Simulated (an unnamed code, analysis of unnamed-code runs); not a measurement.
# Al_Si in SiO2 (P3_121), charge −1

Aim: the structure, spin and electronic states of Al_Si in SiO2 (P3_121) with charge −1. The model is a cell of 72 host atoms with 1 Si taken out and 1 Al put in.

Program: the unnamed code. Level of theory: plane-wave PAW DFT, PBE; relaxation and single points of a defect supercell at fixed charge in a uniform background. Results are calculated unless marked as measured.

## (1) The structure

The cell holds 72 atoms: 23 Si, 48 O and 1 Al. Its edges and angles: a = 10.042 Å, b = 10.042 Å, c = 11.019 Å, α = 90.0°, β = 90.0°, γ = 120.0°. It derives from SiO2 (space group P3_121). Nearest the centre at fractional (0.262, 0.262, 0.500): Al10 at 0.00 Å, O14 at 1.63 Å, O9 at 1.63 Å, O4 at 1.63 Å, O16 at 1.63 Å, Si12 at 3.12 Å, Si30 at 3.12 Å, Si2 at 3.12 Å. The cell carries charge −1.

Structure file:

```xyz
72
Lattice="10.0416 0.0000 0.0000 -5.0208 8.6963 0.0000 0.0000 0.0000 11.0185" Properties=species:S:1:pos:R:3 pbc="T T T"
Si    1.3143    2.2764    0.0000
Si   -1.1961    2.0718    3.6728
Si    2.3923    0.0000    1.8364
O     0.2443    1.8021    4.3769
O     0.8276    3.6586    0.7041
O    -1.0719    3.2356    2.5405
O     1.4385    1.1126    1.1323
O     3.3380    0.6895    2.9687
O     2.7547    2.5461    4.8051
Al    1.3143    2.2764    5.5093
Si   -1.1961    2.0718    9.1821
Si    2.3923    0.0000    7.3457
O     0.2443    1.8021    9.8862
O     0.8276    3.6586    6.2134
O    -1.0719    3.2356    8.0498
O     1.4385    1.1126    6.6416
O     3.3380    0.6895    8.4780
O     2.7547    2.5461   10.3144
Si   -1.1961    6.6245    0.0000
Si   -3.7065    6.4199    3.6728
Si   -0.1181    4.3481    1.8364
O    -2.2661    6.1502    4.3769
O    -1.6828    8.0068    0.7041
O    -3.5823    7.5837    2.5405
O    -1.0719    5.4607    1.1323
O     0.8276    5.0376    2.9687
O     0.2443    6.8942    4.8051
Si   -1.1961    6.6245    5.5093
Si   -3.7065    6.4199    9.1821
Si   -0.1181    4.3481    7.3457
O    -2.2661    6.1502    9.8862
O    -1.6828    8.0068    6.2134
O    -3.5823    7.5837    8.0498
O    -1.0719    5.4607    6.6416
O     0.8276    5.0376    8.4780
O     0.2443    6.8942   10.3144
Si    6.3351    2.2764    0.0000
Si    3.8247    2.0718    3.6728
Si    7.4131    0.0000    1.8364
O     5.2651    1.8021    4.3769
O     5.8484    3.6586    0.7041
O     3.9489    3.2356    2.5405
O     6.4593    1.1126    1.1323
O     8.3588    0.6895    2.9687
O     7.7755    2.5461    4.8051
Si    6.3351    2.2764    5.5093
Si    3.8247    2.0718    9.1821
Si    7.4131    0.0000    7.3457
O     5.2651    1.8021    9.8862
O     5.8484    3.6586    6.2134
O     3.9489    3.2356    8.0498
O     6.4593    1.1126    6.6416
O     8.3588    0.6895    8.4780
O     7.7755    2.5461   10.3144
Si    3.8247    6.6245    0.0000
Si    1.3143    6.4199    3.6728
Si    4.9027    4.3481    1.8364
O     2.7547    6.1502    4.3769
O     3.3380    8.0068    0.7041
O     1.4385    7.5837    2.5405
O     3.9489    5.4607    1.1323
O     5.8484    5.0376    2.9687
O     5.2651    6.8942    4.8051
Si    3.8247    6.6245    5.5093
Si    1.3143    6.4199    9.1821
Si    4.9027    4.3481    7.3457
O     2.7547    6.1502    9.8862
O     3.3380    8.0068    6.2134
O     1.4385    7.5837    8.0498
O     3.9489    5.4607    6.6416
O     5.8484    5.0376    8.4780
O     5.2651    6.8942   10.3144
```

Screening for the image-charge correction: ε∞ = (2.49, 2.49, 2.52), ε0 = (4.64, 4.64, 4.86), computed on the host (DFPT, PBEsol, on the r2SCAN cell), and a cell off the functional's own equilibrium shifts the ionic part.

The cell's shortest repeat is 10.0 Å.

## (2) Relaxation, PBE

Each atom starts 0.05 Å or so off its site in a random direction: a symmetric start keeps its symmetry, and would miss off-centre moves and Jahn–Teller distortions. Forces are taken at the zone centre alone. The cell holds 1 electron more than the neutral one, with a uniform background that keeps it neutral on the whole.

Input file qm1.relax_smeared/input.yaml:

```yaml
crystal:
  lattice:
    - [5.02080606, 0.0, 0.0]
    - [-2.51040303, 4.34814559, 0.0]
    - [0.0, 0.0, 5.50925012]
  atoms:
    - { symbol: Si, position: [0.52352922, 0.52352922, 0.0] }
    - { symbol: Si, position: [0.0, 0.47647078, 0.66666667] }
    - { symbol: Si, position: [0.47647078, 0.0, 0.33333333] }
    - { symbol: O, position: [0.2558748, 0.41444797, 0.79447018] }
    - { symbol: O, position: [0.58555203, 0.84142683, 0.12780351] }
    - { symbol: O, position: [0.15857317, 0.7441252, 0.46113685] }
    - { symbol: O, position: [0.41444797, 0.2558748, 0.20552982] }
    - { symbol: O, position: [0.7441252, 0.15857317, 0.53886315] }
    - { symbol: O, position: [0.84142683, 0.58555203, 0.87219649] }
  supercell: [2, 2, 2]
  defects: [{ substitution: { at: 9, symbol: Al } }]
total_charge: -1
basis:
  ecutwfc: 420
  xc_grid: 2
hamiltonian:
  xc: pbe
  pseudopotentials: { kind: paw, paw: { folder: soft_1 } }
kpoints:
  mp_grid: { grid: [1, 1, 1] }
scf:
  occupations: { method: fermi_dirac, width: 0.01 }
  max_iter: 60
output:
  forces: true
  charged_corrections: { epsilon: [2.49, 2.49, 2.52], static_epsilon: [4.64, 4.64, 4.86] }
relax:
  f_tol: 0.01
  max_steps: 80
  random_displacement: { amplitude: 0.05, seed: 2536 }
checkpoint:
  write: "../qm1.relax_smeared.run"
  compress: false
  write_wavefunctions: true
  write_every: 100000
```

On the command line:

```
$ dft run input.yaml --threads 4 --pin off --max-ram 7536MiB --backend cpu --events-out ev --progress --plain --runs-dir out
```

Numbers of over 12 decimals in the logs are rounded to 6 here.

The program printed:

```text
[... repeated set-up lines and file paths are left out, and long positions are rounded to six places ...]
Engine: dft, aarch64-unknown-linux-gnu
Pseudopotentials: kind: paw
Pseudopotential: Si, paw, valence charge 4, recommended cutoff 420 eV (normal), soft_1/Si.paw
Pseudopotential: O, paw, valence charge 6, recommended cutoff 420 eV (normal), soft_1/O.paw
Pseudopotential: Al, paw, valence charge 3, recommended cutoff 420 eV (normal), soft_1/Al.paw
Functional definition: PBE
  parameter kappa = 0.804
  parameter beta = 0.066725
  exchange = pbe_x(kappa = kappa, mu = beta*pi^2/3)
  correlation = pbe_c(beta = beta)
Crystal: 72 atoms, lattice volume = 962.188 Å³
Basis set: ecut = 420 eV, 18793 PW (Γ), exchange–correlation on 144×144×150 points (8 copies of the dense FFT grid, shifted against one another)
Bands: 264, of which v1, the nominal top of the filled ones, is band 192 counted from 1 (191 counted from 0)
Symmetry: 1 space group operations
k-points: 1
Non-local potential: Si, projectors of the file, l = 0: 2, l = 1: 2, l = 2: 1
Non-local potential: O, projectors of the file, l = 0: 2, l = 1: 2, l = 2: 1
Non-local potential: Al, projectors of the file, l = 0: 2, l = 1: 2, l = 2: 1
PAW form: soft (Blöchl's): semilocal exchange-correlation on the pseudo side does not see the compensation charge
PAW one-centre angular grid: Si, 110 points (default); XC on 64 Gauss nodes
PAW one-centre angular grid: O, 110 points (default); XC on 64 Gauss nodes
PAW one-centre angular grid: Al, 110 points (default); XC on 64 Gauss nodes
Initial density: superposition of atomic densities (chi_scale 0.1, normalization cell, long waves kept (reshape's long-wave potential 0.05 eV rms))
Initial wavefunctions: pseudopotential atomic-orbital guess
Functional: x = pbe(κ = 0.804, μ = 0.219515), c = pbe(β = 0.066725)
SCF iter   1: F=—  HF=-42509.860473 eV  |F-HF|=—  |Δ(HF+E_count)|=         —  Δρ=1.26e-1  dr2=1.41e2  ethr=3.10e-3  ⟨swp⟩=6.0  Hψ=1176  notcnv=0  defer=35
preconditioner: auto → Resta (q_TF=auto, 2.341 Å⁻¹)  ε∞=2.7  [insulator: Δε(μ)=6.880 eV  Ē_g=17.799 eV  σ=0.010 eV  W_gap=1.00  n_scr=212 (ndim 8)  ℏωp=23.5 eV  f_vac=0.013  D(μ)=0.00/eV (n_scr^D=0)  ε∞_Penn≈2.7]
SCF iter   2: F=—  HF=-42471.423390 eV  |F-HF|=—  |Δ(HF+E_count)|=    3.84e1  Δρ=4.30e-2  dr2=7.80e0  ethr=3.10e-3  ⟨swp⟩=3.0  Hψ=638  notcnv=0  defer=66
SCF iter   3: F=—  HF=-42470.703873 eV  |F-HF|=—  |Δ(HF+E_count)|=   7.20e-1  Δρ=2.10e-2  dr2=2.48e0  ethr=2.03e-3  ⟨swp⟩=2.0  Hψ=310  notcnv=0  defer=66
SCF iter   4: F=—  HF=-42470.777691 eV  |F-HF|=—  |Δ(HF+E_count)|=   7.38e-2  Δρ=2.43e-3  dr2=4.81e-2  ethr=6.45e-4  ⟨swp⟩=4.0  Hψ=400  notcnv=0  defer=66
SCF iter   5: F=—  HF=-42470.806080 eV  |F-HF|=—  |Δ(HF+E_count)|=   2.84e-2  Δρ=1.65e-3  dr2=1.90e-2  ethr=1.25e-5  ⟨swp⟩=3.0  Hψ=500  notcnv=0  defer=66
SCF iter   6: F=—  HF=-42470.809005 eV  |F-HF|=—  |Δ(HF+E_count)|=   2.92e-3  Δρ=3.35e-4  dr2=9.37e-4  ethr=4.96e-6  ⟨swp⟩=3.0  Hψ=371  notcnv=0  defer=66
SCF iter   7: F=—  HF=-42470.809304 eV  |F-HF|=—  |Δ(HF+E_count)|=   2.99e-4  Δρ=1.04e-4  dr2=8.27e-5  ethr=2.44e-7  ⟨swp⟩=2.0  Hψ=370  notcnv=0  defer=66
SCF iter   8: F=—  HF=-42470.809406 eV  |F-HF|=—  |Δ(HF+E_count)|=   1.02e-4  Δρ=6.07e-5  dr2=2.49e-5  ethr=2.15e-8  ⟨swp⟩=2.0  Hψ=390  notcnv=0  defer=66
SCF iter   9: F=-42470.809416 eV  HF=-42470.809414 eV  |F-HF|=1.89e-6  |Δ(HF+E_count)|=   8.11e-6  Δρ=9.23e-6  dr2=7.44e-7  ethr=6.51e-10  ⟨swp⟩=3.0  Hψ=998  notcnv=0
SCF 1 converged in 9 iterations: F = -42470.809416 eV  dr2 = 7.44e-7
  greatest PAW one-centre occupation: 0.866 electrons in one spin orbital (limit 2), on the O atom at site 15 (counted from 0), in its partial waves of l = 0
relax step   1: F+E_penalty+E_count = -42470.80941599 eV  Δ(F+E_penalty+E_count) = +0.000e0 eV  max|allowed force component| = 4.865e0 eV/Å  Δτ_max = 0.0000 Å  (9 SCF iters, dr2 threshold 2.50e-6 eV, accepted)
[... the SCF cycles and remarks between the steps are left out from here to the last step ...]
relax step   2: F+E_penalty+E_count = -42473.28144509 eV  Δ(F+E_penalty+E_count) = -2.472e0 eV  max|allowed force component| = 2.661e0 eV/Å  Δτ_max = 0.0556 Å  (5 SCF iters, dr2 threshold 1.00e-4 eV, accepted)
relax step   3: F+E_penalty+E_count = -42475.00582306 eV  Δ(F+E_penalty+E_count) = -1.724e0 eV  max|allowed force component| = 3.677e-1 eV/Å  Δτ_max = 0.2000 Å  (6 SCF iters, dr2 threshold 1.00e-4 eV, accepted)
relax step   4: F+E_penalty+E_count = -42475.03889355 eV  Δ(F+E_penalty+E_count) = -3.307e-2 eV  max|allowed force component| = 6.404e-2 eV/Å  Δτ_max = 0.0399 Å  (6 SCF iters, dr2 threshold 8.45e-6 eV, accepted)
relax step   5: F+E_penalty+E_count = -42475.04053888 eV  Δ(F+E_penalty+E_count) = -1.645e-3 eV  max|allowed force component| = 2.602e-2 eV/Å  Δτ_max = 0.0236 Å  (7 SCF iters, dr2 threshold 2.56e-7 eV, accepted)
SCF iter   1: F=—  HF=-42475.041839 eV  |F-HF|=—  |Δ(HF+E_count)|=         —  Δρ=3.22e-4  dr2=7.07e-4  ethr=1.80e-6  ⟨swp⟩=5.0  Hψ=629  notcnv=0  defer=66
SCF iter   2: F=—  HF=-42475.041670 eV  |F-HF|=—  |Δ(HF+E_count)|=   1.69e-4  Δρ=1.74e-4  dr2=2.12e-4  ethr=1.84e-7  ⟨swp⟩=2.0  Hψ=365  notcnv=0  defer=66
SCF iter   3: F=—  HF=-42475.041632 eV  |F-HF|=—  |Δ(HF+E_count)|=   3.84e-5  Δρ=7.57e-5  dr2=3.78e-5  ethr=5.52e-8  ⟨swp⟩=2.0  Hψ=352  notcnv=0  defer=66
SCF iter   4: F=—  HF=-42475.040796 eV  |F-HF|=—  |Δ(HF+E_count)|=   8.36e-4  Δρ=1.79e-5  dr2=1.58e-6  ethr=9.85e-9  ⟨swp⟩=2.0  Hψ=352  notcnv=0  defer=66
SCF iter   5: F=—  HF=-42475.040796 eV  |F-HF|=—  |Δ(HF+E_count)|=   6.28e-7  Δρ=6.37e-6  dr2=3.24e-7  ethr=4.10e-10  ⟨swp⟩=2.0  Hψ=376  notcnv=0  defer=66
SCF iter   6: F=-42475.040796 eV  HF=-42475.040796 eV  |F-HF|=2.11e-8  |Δ(HF+E_count)|=   2.51e-8  Δρ=2.46e-6  dr2=4.37e-8  ethr=2.60e-11  ⟨swp⟩=5.0  Hψ=910  notcnv=0
SCF 6 converged in 6 iterations: F = -42475.040796 eV  dr2 = 4.37e-8
relax step   6: F+E_penalty+E_count = -42475.04079610 eV  Δ(F+E_penalty+E_count) = -2.572e-4 eV  max|allowed force component| = 4.234e-3 eV/Å  Δτ_max = 0.0043 Å  (6 SCF iters, accepted)
NSCF: frozen V_eff on 1 k-points
the band table was solved once a step of the walk had ended and its energy, with any forces and stress, was formed, with the checks that follow a solve (1339 applications of the Hamiltonian). They found nothing against the state; [...]
SCF converged after 6 iterations
Free energy (F): -42475.040796 eV
Harris-Foulkes:  -42475.040796 eV  (|F-HF|=2.11e-8)
Internal energy: -42475.040796 eV  (E = F + TS)
E sigma→0 (E₀):  -42475.040796 eV
Fermi energy:    5.060039 eV
--- Per-component energies (eV) ---
  E_band       = -1818.204009
  E_kinetic    = 9298.467012
  E_local      = -24186.638197  (includes V_loc(G=0)·N_el)
  E_nonlocal   = 3024.830913
  E_hartree    = 8896.423431
  E_xc         = -4806.528649
  E_vxc        = -5557.785006  (∫ρ·V_xc dr)
  E_paw        = -20101.305239  (= ΣΔE_a)
  E_vpaw       = -2189.965398  (= ΣTr[D̂ρ^β])
  E_aug_tail   = 0.039986  (compensation charges beyond the density's cutoff)
  E_ewald      = -14600.330054
  E_smearing   = -0.000000  (= −TS)
  E_closure    = -0.000000  (closes the sum)
  E_deformation_potential = -11.190451  (in the stress; not in F)
  Σ components = -42475.040796   (vs F -42475.040796, Δ=0.00e0)
--- Forces (eV/Å), atoms counted from 1 ---
  atom   1  Si     0.00037839     0.00047991     0.00016501
  atom   2  Si    -0.00091078    -0.00049557     0.00027389
  [... 1 atom left out ...]
  atom   4  O     -0.00118450     0.00247519    -0.00417438
  [... 3 atoms left out ...]
  atom   8  O     -0.00032332    -0.00027679     0.00007404
  atom   9  O     -0.00262466     0.00057534     0.00205436
  atom  10  Al     0.00106147     0.00061106    -0.00024891
  [... 1 atom left out ...]
  atom  12  Si    -0.00023587    -0.00016394    -0.00038865
  [... 1 atom left out ...]
  atom  14  O      0.00263295    -0.00212042    -0.00212043
  [... 1 atom left out ...]
  atom  16  O      0.00260373     0.00017884     0.00423432
  [... 13 atoms left out ...]
  atom  30  Si    -0.00024658     0.00109408     0.00120051
  [... 7 atoms left out ...]
  atom  38  Si     0.00088700    -0.00017345    -0.00070552
  [... 34 atoms left out ...]
  max |Σ_I F_I| component: 6.71e-5 eV/Å
--- Charged-cell corrections in eV (Makov–Payne, q = -1.000 e, ε = [4.640, 4.640, 4.860]) ---
  F (periodic)     = -42475.040796  (uncorrected; the corrections below are reported, never added to it)
  E_corr1          = +0.439665  (monopole, q²α_M/2ε̄L, of the cell on which ε is isotropic)
  F Makov-Payne    = -42474.601131  (F + E_corr1; no measured alignment; for a localised charge, not one spread in a band: unchecked)
  no potential alignment in this run, which stands beside a crystal: run the host's input off dft write-host-input, and read the two finished runs by dft place-levels (neither reads a slab, a wire or a sheet, whose cell leaves a vacuum)
--- Band table (eV) ---
  k-point 0: bands = ["-17.3346", "-16.9536", "-16.9309", "-16.9263", [... 256 left out ...] "13.5431", "13.5949", "13.6275", "13.6328"]
--- Relaxed structure (6 steps of the walk, 6 accepted, 0 SCFs on fresh bases) ---
  F+E_penalty+E_count = -42475.04079610 eV   max|allowed force component| = 4.234e-3 eV/Å
  atoms:
    - { symbol: Si, position: [0.264389, 0.263943, -0.000105] }
    - { symbol: Si, position: [0.004230, 0.236357, 0.331214] }
    [... 1 atom left out ...]
    - { symbol: O, position: [0.133076, 0.204975, 0.383682] }
    [... 3 atoms left out ...]
    - { symbol: O, position: [0.378143, 0.080372, 0.268146] }
    - { symbol: O, position: [0.442393, 0.296679, 0.440234] }
    - { symbol: Al, position: [0.269780, 0.269372, 0.499949] }
    [... 1 atom left out ...]
    - { symbol: Si, position: [0.236821, 0.003784, 0.668612] }
    [... 1 atom left out ...]
    - { symbol: O, position: [0.296999, 0.441946, 0.559665] }
    [... 1 atom left out ...]
    - { symbol: O, position: [0.205433, 0.132654, 0.616204] }
    [... 13 atoms left out ...]
    - { symbol: Si, position: [0.239287, 0.507809, 0.665462] }
    [... 7 atoms left out ...]
    - { symbol: Si, position: [0.508216, 0.238945, 0.334419] }
    [... 34 atoms left out ...]
```

It took 34 s on 4 threads of Arm Neoverse V1, shared host; peak memory 1.1 GiB.

Relaxation path:

```csv
step,energy less that of the first step (eV),largest force component (eV/Å)
1,0.0000,4.8651
2,-2.4720,2.6606
3,-4.1964,0.3677
4,-4.2295,0.0640
5,-4.2311,0.0260
6,-4.2314,0.0042
```

The atoms that moved most (Å, from the sites as typed, ahead of the random displacement, the mean shift of all atoms taken out):

```csv
atom,dx,dy,dz,length
O14,-0.070,0.183,-0.046,0.201
O9,0.193,0.032,0.046,0.201
O34,-0.090,0.106,0.103,0.173
O40,0.137,-0.023,-0.103,0.173
O16,-0.047,0.039,0.149,0.161
O4,0.057,-0.022,-0.149,0.161
O6,-0.062,-0.023,-0.063,0.091
O17,0.012,-0.065,0.062,0.091
```

The largest force component ends at 0.0042 eV/Å, within the tolerance of 0.01 eV/Å. The energy fell by 4.23 eV, counted from the randomly displaced start.

Neighbours of Al10 at the end:

```csv
atom,distance (Å)
O14,1.743
O9,1.743
O4,1.748
O16,1.748
Si2,3.129
Si12,3.129
Si38,3.144
Si30,3.144
```

(Continued in part 2 of 2.)

[Logs are printed without paths, hosts, clocks, repeated set-up lines and the standing remarks that a program may print on its own settings, such as how far it seeks lower states.]

[Hosts, paths, dates, database ids (printed as entryN), source tags and the programs' standing remarks are cut or masked in the printed files.]

[A defect's name tells the site on which it was built; relaxed atoms can leave that site.]

[For some hosts the program warned that the k-mesh of the response run may be too coarse for force constants and the static dielectric constant; such warnings are not shown here.]
